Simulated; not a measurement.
**ScC (Fm-3m): Grüneisen parameters**

Wanted: mode Grüneisen parameters of ScC (Fm-3m).

Calculated with an electronic-structure code; DFT PBEsol, scalar-relativistic, plane waves, PAW; PAW set soft_1.

## 1. Set-up

It takes space group Fm-3m (No. 225, cubic). Conventional cell: a = 4.633 Å, b = 4.633 Å, c = 4.633 Å, α = 90.00°, β = 90.00°, γ = 90.00°. Nearest to Sc lie 6 C at 2.32 Å. Nearest to C lie 6 Sc at 2.32 Å. Farther neighbours are not listed.

## 2. Phonons on a q mesh

The cell comes from relaxations at this level that are not shown. Stability and thermal properties need the whole zone. Linear response on a 4×4×4 q mesh gives force constants as far as a supercell of that size would.

input.yaml reads:

```yaml
crystal:
  lattice:
    - [0.0, 2.3165593159, 2.3165593159]
    - [2.3165593159, 0.0, 2.3165593159]
    - [2.3165593159, 2.3165593159, 0.0]
  atoms:
    - { symbol: Sc, position: [0.0, 0.0, 0.0] }
    - { symbol: C, position: [0.5, 0.5, 0.5] }
kpoints:
  mp_grid: { grid: [16, 16, 16] }
hamiltonian:
  xc: pbesol
  pseudopotentials: { kind: paw, paw: { folder: soft_1 }, xc_functional: pbe }
scf:
  occupations: { method: methfessel_paxton, width: 0.2 }
output:
  eigenvalues: true
phonons:
  method: dfpt
  qmesh: [4, 4, 4]
  temperatures: { t_max: 1000, t_step: 50 }
  qpath:
    path:
      - [[0.0, 0.0, 0.0], [0.5, 0.0, 0.5], [0.625, 0.25, 0.625]]
      - [[0.375, 0.375, 0.75], [0.0, 0.0, 0.0], [0.5, 0.5, 0.5], [0.5, 0.25, 0.75], [0.5, 0.0, 0.5]]
    npoints: 10
```

Run with:

```console
dft run input.yaml --threads 4 --pin off --max-ram 10240MiB --backend cpu --events-out ev --progress --plain --runs-dir out
```

Numbers of over 12 decimals in the logs are rounded to 6 here.

The log of the run:

```text
Engine: dft, aarch64-unknown-linux-gnu
Pseudopotentials: kind: paw
Pseudopotential: Sc, paw, valence charge 11, recommended cutoff 420 eV (normal), soft_1/Sc.paw
Pseudopotential: C, paw, valence charge 4, recommended cutoff 420 eV (normal), soft_1/C.paw
Functional definition: PBEsol
  exchange = pbesol_x
  correlation = pbesol_c
Crystal: 2 atoms, lattice volume = 24.863 Å³
Basis set: ecut = 420 eV, 531 PW (Γ), exchange–correlation on 48×48×48 points (8 copies of the dense FFT grid, shifted against one another)
Bands: 12, of which v1, the nominal top of the filled ones, is band 8 counted from 1 (7 counted from 0)
Symmetry: 48 space group operations
k-points: 145 of 4096
Non-local potential: Sc, projectors of the file, l = 0: 3, l = 1: 2, l = 2: 3, l = 3: 1
Non-local potential: C, projectors of the file, l = 0: 2, l = 1: 2, l = 2: 1
PAW form: soft (Blöchl's): semilocal exchange-correlation on the pseudo side does not see the compensation charge
PAW frozen core: Sc, regenerated for the run's functional, and the local potential with it (the file was generated under x = pbe(κ = 0.804, μ = 0.219515), c = pbe(β = 0.066725))
PAW frozen core: C, regenerated for the run's functional, and the local potential with it (the file was generated under x = pbe(κ = 0.804, μ = 0.219515), c = pbe(β = 0.066725))
PAW one-centre angular grid: Sc, 590 points (default); XC on 64 Gauss nodes
PAW one-centre angular grid: C, 110 points (default); XC on 64 Gauss nodes
Initial density: superposition of atomic densities (chi_scale 0.1, normalization cell, long waves kept (reshape's long-wave potential 0.00 eV rms))
Initial wavefunctions: pseudopotential atomic-orbital guess
Functional: x = pbesol(κ = 0.804, μ = 0.123457), c = pbesol(β = 0.046)
SCF iter   1: F=—  HF=-2358.641723 eV  |F-HF|=—  |Δ(HF+E_count)|=         —  Δρ=5.14e-2  dr2=9.29e-1  ethr=3.10e-3  ⟨swp⟩=3.8  Hψ=7546  notcnv=0
preconditioner: auto → none  [metal: Δε(μ)=0.031 eV  Ē_g=18.680 eV  σ=0.200 eV  W_gap=0.13  n_scr=8 (ndim 8)  ℏωp=26.9 eV  f_vac=0.000  D(μ)=1.30/eV (n_scr^D=14)  sad-step TF]
SCF iter   2: F=—  HF=-2358.539452 eV  |F-HF|=—  |Δ(HF+E_count)|=   1.02e-1  S|Δr|=    0.00e0  Δρ=3.41e-2  dr2=4.19e-1  ethr=3.10e-3  ⟨swp⟩=1.0  Hψ=2901  notcnv=0
SCF iter   3: F=—  HF=-2358.450003 eV  |F-HF|=—  |Δ(HF+E_count)|=   8.94e-2  S|Δr|=    0.00e0  Δρ=2.99e-3  dr2=1.06e-3  ethr=2.79e-3  ⟨swp⟩=2.0  Hψ=2840  notcnv=0
SCF iter   4: F=—  HF=-2358.449998 eV  |F-HF|=—  |Δ(HF+E_count)|=   5.36e-6  S|Δr|=    0.00e0  Δρ=4.50e-4  dr2=2.13e-5  ethr=7.08e-6  ⟨swp⟩=2.3  Hψ=3223  notcnv=0
SCF iter   5: F=—  HF=-2358.450031 eV  |F-HF|=—  |Δ(HF+E_count)|=   3.34e-5  S|Δr|=    0.00e0  Δρ=6.17e-5  dr2=4.26e-7  ethr=1.42e-7  ⟨swp⟩=2.6  Hψ=2205  notcnv=0
SCF iter   6: F=—  HF=-2358.450032 eV  |F-HF|=—  |Δ(HF+E_count)|=   1.15e-6  S|Δr|=    0.00e0  Δρ=4.09e-6  dr2=4.38e-9  ethr=2.84e-9  ⟨swp⟩=2.7  Hψ=2684  notcnv=0  defer=7
SCF iter   7: F=—  HF=-2358.450032 eV  |F-HF|=—  |Δ(HF+E_count)|=  5.23e-11  S|Δr|=    0.00e0  Δρ=3.06e-7  dr2=1.06e-11  ethr=2.92e-11  ⟨swp⟩=2.0  Hψ=2168  notcnv=0  defer=7
SCF iter   8: F=-2358.450032 eV  HF=-2358.450032 eV  |F-HF|=4.55e-13  |Δ(HF+E_count)|=  4.55e-12  S|Δr|=    0.00e0  Δρ=2.24e-8  dr2=1.36e-13  ethr=1.00e-12  ⟨swp⟩=4.8  Hψ=5692  notcnv=0
SCF 1 converged in 8 iterations: F = -2358.450032 eV  dr2 = 1.36e-13
  greatest PAW one-centre occupation: 0.998 electrons in one spin orbital (limit 2), on the Sc atom at site 0 (counted from 0), in its partial waves of l = 0
phonons: the bands overlap, so this run is a metal and interpolates without the dipole-dipole term. If the crystal is really an insulator or semiconductor, its LO-TO splitting is missing
NSCF: frozen V_eff on 145 k-points
NSCF: frozen V_eff on 349 k-points
DFPT response loops at q = (0, 0, 0) (fractional): preconditioner auto → Kerker (q_TF=auto, 2.508 Å⁻¹) (partly filled bands, converged f_vac=0.000); β = 1.00, the filter's whole step (`scf.mixing.beta` (0.50) is not read by the response loops under this deck's `scf.mixing.preconditioner`; to damp them name `kerker` or `kerker_dos`, under which they read `scf.mixing.beta`, and type it under 1.00, their step now; both keys bind the ground state too); Broyden in place of MSR1
NSCF: frozen V_eff on 4352 k-points
DFPT response loops at q = (0, 0, 0.25) (fractional): mixed as the last ones told, above
NSCF: frozen V_eff on 2196 k-points
DFPT response loops at q = (0, 0, -0.5) (fractional): mixed as the last ones told, above
NSCF: frozen V_eff on 2320 k-points
DFPT response loops at q = (0, 0.25, 0.25) (fractional): mixed as the last ones told, above
NSCF: frozen V_eff on 8192 k-points
DFPT response loops at q = (0, 0.25, -0.5) (fractional): mixed as the last ones told, above
NSCF: frozen V_eff on 4352 k-points
DFPT response loops at q = (0, 0.25, -0.25) (fractional): mixed as the last ones told, above
NSCF: frozen V_eff on 1242 k-points
DFPT response loops at q = (0, -0.5, -0.5) (fractional): mixed as the last ones told, above
NSCF: frozen V_eff on 2320 k-points
DFPT response loops at q = (0.25, -0.5, -0.25) (fractional): mixed as the last ones told, above
SCF converged after 8 iterations
Stability not checked: this state was not tested for a lower state beside it, because cold or Methfessel-Paxton smearing, or corrected tetrahedra, fill the levels in a way that the test cannot read (fill_not_monotonic; see scf.lower_state_search)
Free energy (F): -2358.450032 eV
Harris-Foulkes:  -2358.450032 eV  (|F-HF|=4.55e-13)
Internal energy: -2358.451448 eV  (E = F + TS)
E sigma→0 (E₀):  -2358.450386 eV
Entropy (-TS):   0.001416 eV (0.708 meV/atom)
Fermi energy:    10.568247 eV
--- Per-component energies (eV) ---
  E_band       = -113.813484
  E_kinetic    = 292.197466
  E_local      = -765.109716  (includes V_loc(G=0)·N_el)
  E_nonlocal   = 165.933647
  E_hartree    = 267.471638
  E_xc         = -132.326492
  E_vxc        = -163.624730  (∫ρ·V_xc dr)
  E_paw        = -1061.643872  (= ΣΔE_a)
  E_vpaw       = -178.153488  (= ΣTr[D̂ρ^β])
  E_aug_tail   = 0.000056  (compensation charges beyond the density's cutoff)
  E_ewald      = -1125.124302
  E_core_change = 0.150126  (= ΣΔE_core)
  E_smearing   = 0.001416  (= −TS)
  E_closure    = -0.000000  (closes the sum)
  Σ components = -2358.450032   (vs F -2358.450032, Δ=0.00e0)
--- Band table (eV; the first three rows and the last of 145) ---
  k-point 0: bands = [... 4 lower, 0.2338, 12.7825, 12.7825, 12.7825, 13.6860, 13.6860, 13.6860, 14.8382]
  k-point 1: bands = [... 4 lower, 0.3094, 12.2960, 12.4296, 12.4296, 13.8136, 13.8136, 13.9730, 15.1911]
  k-point 2: bands = [... 4 lower, 0.5304, 11.4034, 11.7935, 11.7935, 14.0486, 14.0486, 14.3407, 15.9645]
  k-point 144: bands = [... 4 lower, 2.4818, 9.2032, 9.2032, 9.5371, 15.2443, 15.2443, 16.6899, 17.6644]
--- Phonons (Γ-DFPT): 2 representative perturbations + reference (Σ response iterations 7) ---
  ASR residual: 1.469e-5 → 0.000e0 eV/Å²; symmetrization residual: 1.377e-7 eV/Å²
  ASR residual per site (eV/Å²): 2.99e-6 1.47e-5
  Γ frequencies (cm⁻¹): 0.00 0.00 0.00 445.68 445.68 445.68
--- Phonons (arbitrary-q DFPT): 8 irreducible q on the 4×4×4 mesh ---
  q = [0.0000, 0.0000, 0.0000] (star 1, of the zone-centre solve; hermiticity 3.98e-8, symmetrization 3.97e-13): -0.00 -0.00 0.00 445.68 445.68 445.68
  q = [0.0000, 0.0000, 0.2500] (star 8, 2 solved perturbations on 2176 of 4096 k-point pairs; hermiticity 7.08e-8, symmetrization 2.81e-13): 158.61 158.61 235.02 392.17 392.17 456.50
  q = [0.0000, 0.0000, -0.5000] (star 4, 2 solved perturbations on 1098 of 4096 k-point pairs; hermiticity 5.37e-14, symmetrization 2.15e-13): 241.73 241.73 291.44 375.02 375.02 490.89
  q = [0.0000, 0.2500, 0.2500] (star 6, 4 solved perturbations in 3616 linear systems a pass and spin channel, the states on 1160 of 4096 k-point pairs; hermiticity 1.38e-7, symmetrization 7.28e-14): 145.46 145.46 270.42 413.07 435.78 435.78
  q = [0.0000, 0.2500, -0.5000] (star 24, 4 solved perturbations in 12544 linear systems a pass and spin channel, the states on 4096 of 4096 k-point pairs; hermiticity 3.69e-8, symmetrization 2.53e-14): 227.12 255.75 307.99 385.58 398.51 474.34
  q = [0.0000, 0.2500, -0.2500] (star 12, 4 solved perturbations in 6672 linear systems a pass and spin channel, the states on 2176 of 4096 k-point pairs; hermiticity 1.20e-7, symmetrization 2.77e-14): 224.94 243.29 279.30 334.68 431.26 453.36
  q = [0.0000, -0.5000, -0.5000] (star 3, 4 solved perturbations in 1940 linear systems a pass and spin channel, the states on 621 of 4096 k-point pairs; hermiticity 1.39e-7, symmetrization 2.40e-14): 219.29 219.29 339.73 426.81 426.81 481.33
  q = [0.2500, -0.5000, -0.2500] (star 6, 4 solved perturbations in 3498 linear systems a pass and spin channel, the states on 1160 of 4096 k-point pairs; hermiticity 1.32e-7, symmetrization 6.80e-14): 241.65 281.91 281.91 329.77 441.05 441.05
  sum rule: each row above includes the acoustic sum rule's correction from the zone centre's row sums; it moved no ω² by more than (0.58 cm⁻¹)²
  mesh force constants: q→R imaginary residual 2.90e-18; ASR residual 1.469e-5 → 0.000e0 eV/Å²; symmetrization residual 1.421e-14 eV/Å²
  interpolated dispersion: 62 rows × 6 modes
  density of states and harmonic sums: on the 24×24×24 q-mesh, interpolated from the force constants of a 4×4×4 supercell (no non-analytic term)
  largest difference from the sums on the solved wave vectors: F 1.12e-2 eV, S 1.52e-5 and C_V 4.04e-6 eV/K
  zero-point energy: 0.122199 eV/cell   skipped modes (ω ≤ 0): 3   left out of the sums: 3.62e-5 of the cell's modes: C_V's classical limit lies that fraction below 3 k_B per atom; for a crystal, a wire or a layer, F and S can be off by more, and a phonons.interpolated_qmesh denser along its periods is the remedy for the sampling
```

Wall time 4.2 min (4 threads of Arm Neoverse V1, shared host); peak memory 3 GiB.

Numbers from this step:

```yaml
volume_per_atom: 12.43 Å³
gap_on_the_k_mesh: 0 eV
sum_rule_residual_before_enforcement: 1.47e-5 eV/Å²
lowest_frequency_on_the_path: 0 cm⁻¹
point_group: m-3m
highest_frequency_on_the_path_or_at_a_solved_wavevector: 490.9 cm⁻¹
mean_frequency: 328.5 cm⁻¹
debye_temperature_second_moment: 638 K
logarithmic_mean_frequency: 310.2 cm⁻¹
highest_optical_mode_at_the_zone_centre_no_lo_to_term: 445.7 cm⁻¹
lowest_optical_zone_centre_mode: 445.7 cm⁻¹
lowest_mode_on_the_q_mesh_acoustic_modes_at_gamma_apart: 145.5 cm⁻¹
zero_point_energy_per_atom: 61.1 meV
heat_capacity_at_300_k: 20.16 J/(mol atoms K)
vibrational_entropy_at_300_k: 17.64 J/(mol atoms K)
```

Frequencies (cm⁻¹) solved at each irreducible wavevector; negative means imaginary. Frequencies by wavevector, by row:

```tsv
q in reciprocal lattice units	star	mode 1	mode 2	mode 3	mode 4	mode 5	mode 6
0 0 0	1	0	0	0	445.7	445.7	445.7
0 0 0.25	8	158.6	158.6	235	392.2	392.2	456.5
0 0 -0.5	4	241.7	241.7	291.4	375	375	490.9
0 0.25 0.25	6	145.5	145.5	270.4	413.1	435.8	435.8
0 0.25 -0.5	24	227.1	255.8	308	385.6	398.5	474.3
0 0.25 -0.25	12	224.9	243.3	279.3	334.7	431.3	453.4
0 -0.5 -0.5	3	219.3	219.3	339.7	426.8	426.8	481.3
0.25 -0.5 -0.25	6	241.7	281.9	281.9	329.8	441.1	441.1
```

Symmetry leaves 8 wavevectors to solve. The lowest mode among them, the acoustic zeros apart, lies at q = (0, 0.25, 0.25) and is real, 145 cm⁻¹.

## 3. Relaxing at another volume, volume ratio 0.97

The volume is scaled by 0.97 and held; symmetry leaves nothing to relax, so this is a single point. The modes can then be followed against volume.

input.yaml, the sections that differ from step 2:

```yaml
crystal:
  lattice:
    - [0.0, 2.2931581269, 2.2931581269]
    - [2.2931581269, 0.0, 2.2931581269]
    - [2.2931581269, 2.2931581269, 0.0]
  atoms:
    - { symbol: Sc, position: [0.0, 0.0, 0.0] }
    - { symbol: C, position: [0.5, 0.5, 0.5] }
output:
  forces: true
  stress: true
  eigenvalues: true
  write_density: true
  write_potential: true
  elf: true
  volumetric_format: npy
# kpoints, hamiltonian, scf: as in step 2
# phonons: removed
```

The log of the run:

```text
[...]
Crystal: 2 atoms, lattice volume = 24.117 Å³
Basis set: ecut = 420 eV, 459 PW (Γ), exchange–correlation on 48×48×48 points (8 copies of the dense FFT grid, shifted against one another)
Bands: 12, of which v1, the nominal top of the filled ones, is band 8 counted from 1 (7 counted from 0)
Symmetry: 48 space group operations
[...]
k-points: 145 of 4096
[...]
--- Band table (eV; the first three rows and the last of 145) ---
  k-point 0: bands = [... 4 lower, 0.5516, 13.2455, 13.2455, 13.2455, 14.1473, 14.1473, 14.1473, 15.3548]
  k-point 1: bands = [... 4 lower, 0.6306, 12.7433, 12.8775, 12.8775, 14.2807, 14.2807, 14.4492, 15.7219]
  k-point 2: bands = [... 4 lower, 0.8616, 11.8324, 12.2188, 12.2188, 14.5254, 14.5254, 14.8344, 16.5246]
  k-point 144: bands = [... 4 lower, 2.8537, 9.6058, 9.6058, 9.9145, 15.7718, 15.7718, 17.2922, 18.3435]
[key lines of the parts left out:]
SCF converged after 6 iterations
Free energy (F): -2358.438001 eV
Fermi energy:    10.968426 eV
P = ⅓ Tr σ = 5.3028 GPa (53.028 kbar)
```

Run time: 0.99 s. Hardware: 4 threads; peak memory 0.32 GiB.

This step gave:

| Property | Result |
| --- | --- |
| pressure | 5.303 GPa |
| volume per atom | 12.06 Å³ |

Valence density in the ac plane of the conventional cell at fractional y = 0.000, with atoms of Sc and C within 0.2 Å of it. It is the smooth field of the valence electrons, not physical close to the nuclei.

Ten even steps from '_' (0.2 e/Å³) to '@' (8.5 e/Å³), each cell a mean:
```
%%++..____........______--##
--::________....________..--
____________________________
____________________________
____________....____________
....______::++**--________..
....______--%%@@**..____....
....______--##%%++..____....
..________..----::________..
____________________________
____________________________
..________________________..
**--________......______::++
@@**..____........______--%%
```
Columns run along a (4.6 Å), rows up along c (4.6 Å), edges of the conventional cell, whose origin can differ from the input's. Atoms in or near the plane, at fractional coordinates: Sc at (0.00, 0.00), Sc at (0.50, 0.50), C at (0.50, 0.00), C at (0.00, 0.50).

Electrostatic potential energy in the ac plane of the conventional cell at fractional y = 0.000, with atoms of Sc and C within 0.2 Å of it. With pseudopotentials it is smooth inside the atoms' cores, unlike the true potential.

Ten even steps from '_' (-49 eV) to '@' (13 eV), each cell a mean:
```
__::**%%@@**..__--%%@@##==..
--++##@@@@%%**++##@@@@%%**==
##%%@@@@@@@@@@@@@@@@@@@@%%##
@@@@@@@@@@@@%%%%@@@@@@@@@@@@
%%@@@@@@@@##**++**%%@@@@@@%%
::++@@@@%%++::..--**@@@@##--
__::%%@@##--____..++%%@@++__
__--%%@@##==..__::**%%@@**..
++##@@@@%%**==--++##@@@@%%**
@@@@@@@@@@%%####%%@@@@@@@@@@
%%@@@@@@@@@@@@@@@@@@@@@@@@%%
++**%%@@@@@@%%%%@@@@@@@@##**
..--**@@@@##--::++@@@@%%++::
__..++%%@@++____::%%@@##--__
```
Columns run along a (4.6 Å; values clipped at the 3rd and 97th percentile), rows up along c (4.6 Å), edges of the conventional cell, whose origin can differ from the input's. Atoms in or near the plane, at fractional coordinates: Sc at (0.00, 0.00), Sc at (0.50, 0.50), C at (0.50, 0.00), C at (0.00, 0.50).

ELF in the ac plane of the conventional cell at fractional y = 0.000, with atoms of Sc and C within 0.2 Å of it. It is the smooth field of the valence electrons, not physical close to the nuclei.

Values, 14 rows by 14 columns, each cell a mean:
```
0.33 0.61 0.52 0.23 0.63 0.76 0.44 0.30 0.65 0.77 0.39 0.31 0.64 0.43
0.66 0.58 0.26 0.17 0.58 0.78 0.76 0.74 0.79 0.73 0.35 0.16 0.44 0.64
0.36 0.22 0.10 0.16 0.40 0.58 0.63 0.64 0.61 0.51 0.25 0.10 0.16 0.31
0.40 0.37 0.32 0.21 0.16 0.17 0.23 0.26 0.20 0.15 0.16 0.25 0.35 0.39
0.77 0.76 0.66 0.32 0.10 0.26 0.52 0.58 0.40 0.16 0.15 0.51 0.73 0.77
0.55 0.73 0.76 0.37 0.22 0.58 0.61 0.54 0.62 0.40 0.20 0.61 0.79 0.65
0.13 0.55 0.77 0.40 0.36 0.66 0.33 0.14 0.54 0.58 0.26 0.64 0.74 0.30
0.30 0.65 0.77 0.39 0.31 0.64 0.43 0.33 0.61 0.52 0.23 0.63 0.76 0.44
0.74 0.79 0.73 0.35 0.16 0.44 0.64 0.66 0.58 0.26 0.17 0.58 0.78 0.76
0.64 0.61 0.51 0.25 0.10 0.16 0.31 0.36 0.22 0.10 0.16 0.40 0.58 0.63
0.26 0.20 0.15 0.16 0.25 0.35 0.39 0.40 0.37 0.32 0.21 0.16 0.17 0.23
0.58 0.40 0.16 0.15 0.51 0.73 0.77 0.77 0.76 0.66 0.32 0.10 0.26 0.52
0.54 0.62 0.40 0.20 0.61 0.79 0.65 0.55 0.73 0.76 0.37 0.22 0.58 0.61
0.14 0.54 0.58 0.26 0.64 0.74 0.30 0.13 0.55 0.77 0.40 0.36 0.66 0.33
```
Columns run along a (4.6 Å), rows up along c (4.6 Å), edges of the conventional cell, whose origin can differ from the input's. Atoms in or near the plane, at fractional coordinates: Sc at (0.00, 0.00), Sc at (0.50, 0.50), C at (0.50, 0.00), C at (0.00, 0.50).

## 4. Phonons at the other volume, volume ratio 0.97

The phonons are repeated at this volume on the same k and q meshes.

input.yaml, the sections that differ from step 3:

```yaml
output:
  eigenvalues: true
phonons:
  method: dfpt
  qmesh: [4, 4, 4]
  temperatures: { t_max: 1000, t_step: 50 }
  qpath:
    path:
      - [[0.0, 0.0, 0.0], [0.5, 0.0, 0.5], [0.625, 0.25, 0.625]]
      - [[0.375, 0.375, 0.75], [0.0, 0.0, 0.0], [0.5, 0.5, 0.5], [0.5, 0.25, 0.75], [0.5, 0.0, 0.5]]
    npoints: 10
# crystal, kpoints, hamiltonian, scf: as in step 3
```

The log of the run:

```text
[...]
Crystal: 2 atoms, lattice volume = 24.117 Å³
Basis set: ecut = 420 eV, 459 PW (Γ), exchange–correlation on 48×48×48 points (8 copies of the dense FFT grid, shifted against one another)
Bands: 12, of which v1, the nominal top of the filled ones, is band 8 counted from 1 (7 counted from 0)
Symmetry: 48 space group operations
k-points: 145 of 4096
[...]
SCF iter   1: F=—  HF=-2358.642738 eV  |F-HF|=—  |Δ(HF+E_count)|=         —  Δρ=5.35e-2  dr2=9.61e-1  ethr=3.10e-3  ⟨swp⟩=3.9  Hψ=7602  notcnv=0
[...]
SCF iter   8: F=-2358.438001 eV  HF=-2358.438001 eV  |F-HF|=9.09e-13  |Δ(HF+E_count)|=  1.27e-11  S|Δr|=    0.00e0  Δρ=1.93e-8  dr2=5.73e-14  ethr=1.00e-12  ⟨swp⟩=5.2  Hψ=5966  notcnv=0
SCF 1 converged in 8 iterations: F = -2358.438001 eV  dr2 = 5.73e-14
[...]
NSCF: frozen V_eff on 145 k-points
[...]
SCF converged after 8 iterations
[...]
Free energy (F): -2358.438001 eV
[...]
Internal energy: -2358.439174 eV  (E = F + TS)
E sigma→0 (E₀):  -2358.438294 eV
Entropy (-TS):   0.001174 eV (0.587 meV/atom)
Fermi energy:    10.968452 eV
[...]
--- Band table (eV; the first three rows and the last of 145) ---
  k-point 0: bands = [... 4 lower, 0.5516, 13.2455, 13.2455, 13.2455, 14.1473, 14.1473, 14.1473, 15.3548]
  k-point 1: bands = [... 4 lower, 0.6306, 12.7433, 12.8775, 12.8775, 14.2807, 14.2807, 14.4492, 15.7220]
  k-point 2: bands = [... 4 lower, 0.8616, 11.8324, 12.2188, 12.2188, 14.5254, 14.5254, 14.8344, 16.5247]
  k-point 144: bands = [... 4 lower, 2.8537, 9.6058, 9.6058, 9.9145, 15.7719, 15.7719, 17.2922, 18.3435]
[...]
ASR residual: 1.160e-5 → 0.000e0 eV/Å²; symmetrization residual: 9.853e-7 eV/Å²
  ASR residual per site (eV/Å²): 6.72e-6 1.16e-5
  Γ frequencies (cm⁻¹): 0.00 0.00 0.00 467.48 467.48 467.48
--- Phonons (arbitrary-q DFPT): 8 irreducible q on the 4×4×4 mesh ---
[...]
interpolated dispersion: 62 rows × 6 modes
[...]
```

Elapsed: 4.1 min, on 4 threads; peak memory 2.9 GiB; 16 min of CPU time.

This step gave:

| Quantity | Value |
| --- | --- |
| sum-rule residual before enforcement | 1.16e-5 eV/Å² |
| highest frequency on the path or at a solved wavevector | 506.3 cm⁻¹ |
| mean frequency | 343 cm⁻¹ |
| Debye temperature (second moment) | 667 K |
| logarithmic mean frequency | 323.1 cm⁻¹ |
| highest optical mode at the zone centre (no LO-TO term) | 467.5 cm⁻¹ |
| lowest optical zone-centre mode | 467.5 cm⁻¹ |
| lowest mode on the q mesh (acoustic modes at Γ apart) | 145.7 cm⁻¹ |
| zero-point energy per atom | 63.79 meV |
| heat capacity at 300 K | 19.79 J/(mol atoms K) |
| vibrational entropy at 300 K | 16.84 J/(mol atoms K) |

Frequencies (cm⁻¹) solved at each irreducible wavevector; negative means imaginary. Frequencies by wavevector, by row:

```tsv
q in reciprocal lattice units	star	mode 1	mode 2	mode 3	mode 4	mode 5	mode 6
0 0 0	1	0	0	0	467.5	467.5	467.5
0 0 0.25	8	166.9	166.9	245	412	412	476.3
0 0 -0.5	4	256.7	256.7	308.5	394.4	394.4	506.3
0 0.25 0.25	6	145.7	145.7	286.9	427.7	459	459
0 0.25 -0.5	24	232.5	264.5	317.9	407.6	420.3	493.9
0 0.25 -0.25	12	227.2	257.4	295.6	351.9	456.3	468.8
0 -0.5 -0.5	3	218.2	218.2	350.4	450.7	450.7	502.9
0.25 -0.5 -0.25	6	255.6	285.4	285.4	342.4	466.4	466.4
```

The highest optical mode at the zone centre (no LO-TO term) is 467.5 cm⁻¹, +21.8 cm⁻¹ against the base run.

(Continued in part 2 of 2.)

[Logs are printed without paths, hosts, clocks, repeated set-up lines and the standing remarks that a program may print on its own settings, such as how far it seeks lower states.]

[Hosts, paths, dates, database ids (printed as entryN), source tags and the programs' standing remarks are cut or masked in the printed files.]
